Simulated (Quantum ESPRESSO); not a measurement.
# Collinear magnetic orders of LiFeP with Quantum ESPRESSO, part 3 of 3

A self-consistent run ends on one state, which hangs on the start. Several orders of LiFeP are started in Quantum ESPRESSO and their energies compared.

Quantum ESPRESSO 7.5; PBE; plane waves with GBRV 1.5 PBE potentials, no spin-orbit coupling.

So far, absolute magnetization (μB): step 4 (run 3, typed as antiferro q=(1/2,1/2,1/2) +−+−) 0.068.

### 7. Run 6, typed as antiferro q=(0,1/2,1/2) +−+−

This order needs a doubled cell of 12 atoms.

pw.in reads:

```
&CONTROL
  calculation = 'scf'
  prefix = 'pwscf'
  outdir = './tmp'
  pseudo_dir = './pseudo'
  disk_io = 'nowf'
/
&SYSTEM
  ibrav = 0
  celldm(1) = 8
  nat = 12
  ntyp = 4
  ecutwfc = 40
  ecutrho = 280
  nbnd = 63
  occupations = 'smearing'
  smearing = 'fd'
  degauss = 0.00367493
  nspin = 2
  starting_magnetization(1) = 0
  starting_magnetization(2) = 0.175
  starting_magnetization(3) = -0.175
  starting_magnetization(4) = 0
/
&ELECTRONS
  conv_thr = 2.4d-08
  electron_maxstep = 150
  mixing_beta = 0.3
/
ATOMIC_SPECIES
Li      6.9400 li_pbe_v1.4.uspp.F.UPF
Fe1    55.8450 fe_pbe_v1.5.uspp.F.UPF
Fe2    55.8450 fe_pbe_v1.5.uspp.F.UPF
P      30.9738 p_pbe_v1.5.uspp.F.UPF
CELL_PARAMETERS alat
   0.8661855906792    0.0000000000000    0.0000000000000
   0.0000000000000    1.7323711813585    0.0000000000000
   0.0000000000000    0.8661855906792    1.3769733937646
ATOMIC_POSITIONS crystal
Li      0.0000000000    0.9227313050    0.6545373900
Li      0.0000000000    0.4227313050    0.6545373900
Li      0.5000000000    0.8272686950    0.3454626100
Li      0.5000000000    0.3272686950    0.3454626100
Fe1     0.0000000000    0.0000000000    0.0000000000
Fe2     0.0000000000    0.5000000000    0.0000000000
Fe1     0.5000000000    0.2500000000    0.0000000000
Fe2     0.5000000000    0.7500000000    0.0000000000
P       0.5000000000    0.6021053900    0.7957892200
P       0.5000000000    0.1021053900    0.7957892200
P       0.0000000000    0.1478946100    0.2042107800
P       0.0000000000    0.6478946100    0.2042107800
K_POINTS automatic
8 4 8 0 0 0
```

Started as:

```sh
OMP_NUM_THREADS=1 mpirun -n 4 pw.x -nk 4 -in pw.in > pw.out
```

The program printed:

```text
     [... lines left out ...]
Program PWSCF v.7.5 starts
     [... lines left out ...]
     number of atoms/cell      =           12
     [... lines left out ...]
     number of electrons       =        96.00
     number of Kohn-Sham states=           63
     kinetic-energy cutoff     =      40.0000  Ry
     charge density cutoff     =     280.0000  Ry
     scf convergence threshold =      2.4E-08
     [... lines left out ...]
      4 Sym. Ops., with inversion, found ( 2 have fractional translation)
     [... lines left out ...]
     number of k points=    90  Fermi-Dirac smearing, width (Ry)=  0.0037
     [... lines left out ...]
     iteration # 20     ecut=    40.00 Ry     beta= 0.30
     [... lines left out ...]
     Magnetic moment per site  (integrated on atomic sphere of radius R)
     atom   1 (R=0.256)  charge=  2.4411  magn= -0.0000
     atom   2 (R=0.256)  charge=  2.4411  magn= -0.0000
     atom   3 (R=0.256)  charge=  2.4411  magn= -0.0000
     atom   4 (R=0.256)  charge=  2.4411  magn= -0.0000
     atom   5 (R=0.213)  charge= 13.9293  magn=  0.0001
     atom   6 (R=0.213)  charge= 13.9293  magn=  0.0000
     atom   7 (R=0.213)  charge= 13.9293  magn=  0.0001
     atom   8 (R=0.213)  charge= 13.9293  magn=  0.0000
     atom   9 (R=0.213)  charge=  2.4854  magn= -0.0000
     atom  10 (R=0.213)  charge=  2.4854  magn=  0.0000
     atom  11 (R=0.213)  charge=  2.4854  magn=  0.0000
     atom  12 (R=0.213)  charge=  2.4854  magn= -0.0000
     [... lines left out ...]
     the Fermi energy is     9.8628 ev
!    total energy              =   -1121.92545676 Ry
     estimated scf accuracy    <       0.00000002 Ry
     smearing contrib. (-TS)   =      -0.00375485 Ry
     [... lines left out ...]
     total magnetization       =     0.00 Bohr mag/cell
     absolute magnetization    =     0.00 Bohr mag/cell
     convergence has been achieved in  20 iterations
```

Elapsed: 7.5 min, on 4 MPI ranks of Intel Xeon Platinum 8488C (Sapphire Rapids), shared host; peak memory 1.6 GiB.

Numbers from this step:

- smearing term TS: 0.05109 eV
- magnetization: 0 μB
- absolute magnetization: 0 μB
- final state: non-magnetic
- largest moment: 0 μB

### 8. Start 7: no spin polarisation

pw.in reads:

```
&CONTROL
  calculation = 'scf'
  prefix = 'pwscf'
  outdir = './tmp'
  pseudo_dir = './pseudo'
  disk_io = 'nowf'
/
&SYSTEM
  ibrav = 0
  celldm(1) = 8
  nat = 6
  ntyp = 3
  ecutwfc = 40
  ecutrho = 280
  nbnd = 34
  occupations = 'smearing'
  smearing = 'fd'
  degauss = 0.00367493
/
&ELECTRONS
  conv_thr = 1.2d-08
  electron_maxstep = 150
  mixing_beta = 0.3
/
ATOMIC_SPECIES
Li      6.9400 li_pbe_v1.4.uspp.F.UPF
Fe     55.8450 fe_pbe_v1.5.uspp.F.UPF
P      30.9738 p_pbe_v1.5.uspp.F.UPF
CELL_PARAMETERS alat
   0.8661855906792    0.0000000000000    0.0000000000000
   0.0000000000000    0.8661855906792    0.0000000000000
   0.0000000000000    0.0000000000000    1.3769733937646
ATOMIC_POSITIONS crystal
Li      0.0000000000    0.5000000000    0.6545373900
Li      0.5000000000    0.0000000000    0.3454626100
Fe      0.0000000000    0.0000000000    0.0000000000
Fe      0.5000000000    0.5000000000    0.0000000000
P       0.5000000000    0.0000000000    0.7957892200
P       0.0000000000    0.5000000000    0.2042107800
K_POINTS automatic
8 8 8 0 0 0
```

The program printed:

```text
     [... lines left out ...]
Program PWSCF v.7.5 starts
     [... lines left out ...]
     number of atoms/cell      =            6
     [... lines left out ...]
     number of electrons       =        48.00
     number of Kohn-Sham states=           34
     kinetic-energy cutoff     =      40.0000  Ry
     charge density cutoff     =     280.0000  Ry
     scf convergence threshold =      1.2E-08
     [... lines left out ...]
     16 Sym. Ops., with inversion, found ( 8 have fractional translation)
     [... lines left out ...]
     number of k points=    75  Fermi-Dirac smearing, width (Ry)=  0.0037
     [... lines left out ...]
     iteration # 15     ecut=    40.00 Ry     beta= 0.30
     [... lines left out ...]
     the Fermi energy is     9.8629 ev
!    total energy              =    -560.96273255 Ry
     estimated scf accuracy    <          7.8E-09 Ry
     smearing contrib. (-TS)   =      -0.00187750 Ry
     [... lines left out ...]
     convergence has been achieved in  15 iterations
```

The job ended after 33 s (4 MPI ranks; peak memory 0.5 GiB; 2.1 min of CPU time).

This step gave:

| Property | Result |
| --- | --- |
| smearing term TS | 0.02554 eV |
| final state | non-magnetic (no spin polarisation) |

### 9. Energies of the orders

An order is kept where moments of 0.15 μB or more survive with the typed signs; meshes match where a doubled cell samples the same k points as the first cell.

Orders:

| start | final state | typed order kept | energy over the lowest (meV a seeded atom) | largest site moment (μB) | net moment (μB a cell of the first run) | mesh matched | CPU time (s) |
| --- | --- | --- | --- | --- | --- | --- | --- |
| ferro ++ | non-magnetic | no | 0.03324 | 0 | 0 | yes | 313.2 |
| antiferro +- | non-magnetic | no | 0.03326 | 0 | 0 | yes | 329.3 |
| antiferro q=(1/2,1/2,1/2) +-+- | non-magnetic | no | 0.04043 | 0.01465 | 5.86e-4 | yes | 2160 |
| antiferro q=(0,0,1/2) +--+ | non-magnetic | no | 0.03327 | 0 | 0 | yes | 965.2 |
| antiferro q=(0,0,1/2) +-+- | non-magnetic | no | 0.03343 | 0.00215 | 0.003115 | yes | 1058 |
| antiferro q=(0,1/2,1/2) +-+- | non-magnetic | no | 0.0284 | 0 | 0 | yes | 1801 |
| no spin polarisation | non-magnetic | - | 0 | 0 | 0 | yes | 128.7 |

### 10. What came out

```json
{"lowest state found": "non-magnetic (from ferro ++, antiferro +-, antiferro q=(1/2,1/2,1/2) +-+-, antiferro q=(0,0,1/2) +--+, antiferro q=(0,0,1/2) +-+-, antiferro q=(0,1/2,1/2) +-+- and no spin polarisation)", "largest site moment": "0 μB"}
```

**Reading.** The lowest state carries no moment, and no start kept one. Only these 7 starts were compared; other wavevectors, canted and longer-period orders were not.

[Logs and program files are shortened in this print: banners, set-up blocks, solver, clock and traceback lines can be left out without a mark of their own.]

[Logs are printed without paths, hosts, clocks, repeated set-up lines and the standing remarks that a program may print on its own settings, such as how far it seeks lower states.]

[Hosts, paths, dates, database ids (printed as entryN), source tags and the programs' standing remarks are cut or masked in the printed files.]

[Where a cell is said to come from a database of computed structures, the database is the Materials Project.]
